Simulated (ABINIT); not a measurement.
Two runs on AlPO4 (I-4).

```cif
data_structure
_symmetry_space_group_name_H-M 'P 1'
_symmetry_Int_Tables_number 1
_cell_length_a 5.1199
_cell_length_b 5.1199
_cell_length_c 5.1199
_cell_angle_alpha 121.277
_cell_angle_beta 121.277
_cell_angle_gamma 87.802
_cell_volume 92.99
loop_
_atom_site_label
_atom_site_type_symbol
_atom_site_fract_x
_atom_site_fract_y
_atom_site_fract_z
_atom_site_occupancy
Al1 Al 0.00000 0.00000 0.00000 1
P2 P 0.75000 0.25000 0.50000 1
O3 O 0.96198 0.59811 0.82492 1
O4 O 0.86295 0.03802 0.63613 1
O5 O 0.77319 0.13705 0.17508 1
O6 O 0.40189 0.22681 0.36387 1
```

The cell and positions are those that the Materials Project relaxed with its own functionals (PBE, PBE+U or r2SCAN), kept fixed.

The first (ABINIT, G0W0 on LDA, norm-conserving files, 4×4×4 mesh, 57 bands, screening to 50.3 eV, Godby-Needs plasmon pole) moved the gap on the mesh from 5.67 eV to 9.00 eV.

Question: What gap does the second give (ABINIT, G0W0 on LDA, norm-conserving files, 4×4×4 mesh, 116 bands, screening to 90.6 eV, Godby-Needs plasmon pole)?

8.77 eV, that is −0.23 eV from the first. More bands and a higher cutoff deepen the correlation part, unequally for the two edges.

Wall times in the study that this comes from, which may hold more runs than are used here (ABINIT, LDA, AlPO4, 6 atoms, cutoff 36 Ha), all on 8 MPI ranks of Arm Neoverse V2, shared host:

| run | k-mesh | bands | screening cutoff | frequencies | wall time |
| --- | --- | --- | --- | --- | --- |
| SCF | 6×6×6 | – | – | – | 39 s |
| states at fixed density | 4×4×4 | 382 | – | – | 4.5 min |
| screening | 4×4×4 | 57 | 1.9 Ha | plasmon pole | 44 s |
| G0W0 self-energy | 4×4×4 | 57 | 1.9 Ha | plasmon pole | 13 s |
| screening | 4×4×4 | 116 | 3.3 Ha | plasmon pole | 3.2 min |
| G0W0 self-energy | 4×4×4 | 116 | 3.3 Ha | plasmon pole | 18 s |

Each time is that of one step. Some steps read the files of earlier runs, which need not all be listed here.

[Paths, hosts, dates, memory and timing lines, banners, echoed tables and standing remarks are left out of the program output.]

[Logs are printed without paths, hosts, clocks, repeated set-up lines and the standing remarks that a program may print on its own settings, such as how far it seeks lower states.]

[Runs of the session that timed out or met a known fault of the program may be left out.]

[Hosts, paths, dates, database ids (printed as entryN), source tags and the programs' standing remarks are cut or masked in the printed files.]

[G0W0 gaps are taken among the corrected bands and points alone; a level outside them can change the order at an edge.]

[Where the unnamed code stands beside ABINIT at settings called matched, ABINIT's density can come from a denser mesh and the files from another edition; pairs whose starting gaps differed by over 0.03 eV were left out, so agreement reads better than it is.]
